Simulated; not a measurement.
Below: the absorbance of the free sheet against photon energy of In2SeS (model structure).

Level of theory: DFT, PBE, plane-wave PAW, default files, scalar-relativistic, independent-particle optical response without local fields. Settings: response mesh 15×15×1, line width 0.1 eV, cutoff 420 eV, fixed occupations, geometry relaxed. Values taken over the cell's volume include its vacuum. The atoms keep their fractional positions in the strained cell; they aren't relaxed. Excitons and phonon-assisted transitions are missing, and so are local fields; PBE gaps are as a rule too small, which pulls the onset down and the polarisability up.

The absorbance of the free sheet, E ∥ x or y has structure finer than the step of the table below, so its rows give means over 1 eV, whole bins alone (the curve runs from 0 to 20 eV). Peaks (eV: height): 3.6: 18.1, 4.0: 18.2, 4.7: 24.0, 6.1: 19.4.

The absorbance of the free sheet, E ∥ x or y by photon energy; means over each step:

| photon energy (eV) | absorbance of the free sheet, E ∥ x or y (%) |
| --- | --- |
| 1 | 0 |
| 2 | 0.633 |
| 3 | 5.78 |
| 4 | 17.1 |
| 5 | 18.3 |
| 6 | 17.0 |
| 7 | 14.8 |
| 8 | 9.58 |
| 9 | 7.02 |
| 10 | 7.22 |
| 11 | 4.72 |
| 12 | 3.21 |
| 13 | 2.74 |
| 14 | 3.01 |
| 15 | 2.49 |
| 16 | 2.59 |
| 17 | 2.55 |
| 18 | 2.50 |
| 19 | 3.52 |

What does this show?

Light drives vertical transitions, so the absorption sets in only above the least direct gap, 1.84 eV, apart from the broadening. Distinct peaks of the absorbance of the free sheet, E ∥ x or y stand at 3.60, 3.95, 4.70 and 6.10 eV; the one at 4.7 eV is strongest. It passes 3 % of its top at 1.95 eV.

Measured cost: 79 s on 4 threads of Intel Xeon 6975P-C (Granite Rapids), shared host (SCF and optical response, PBE, In2SeS, 4 atoms, k-mesh 8×8×1, cutoff 420 eV, dense mesh 15×15×1).

[Hosts, paths, dates, database ids (printed as entryN), source tags and the programs' standing remarks are cut or masked in the printed files.]
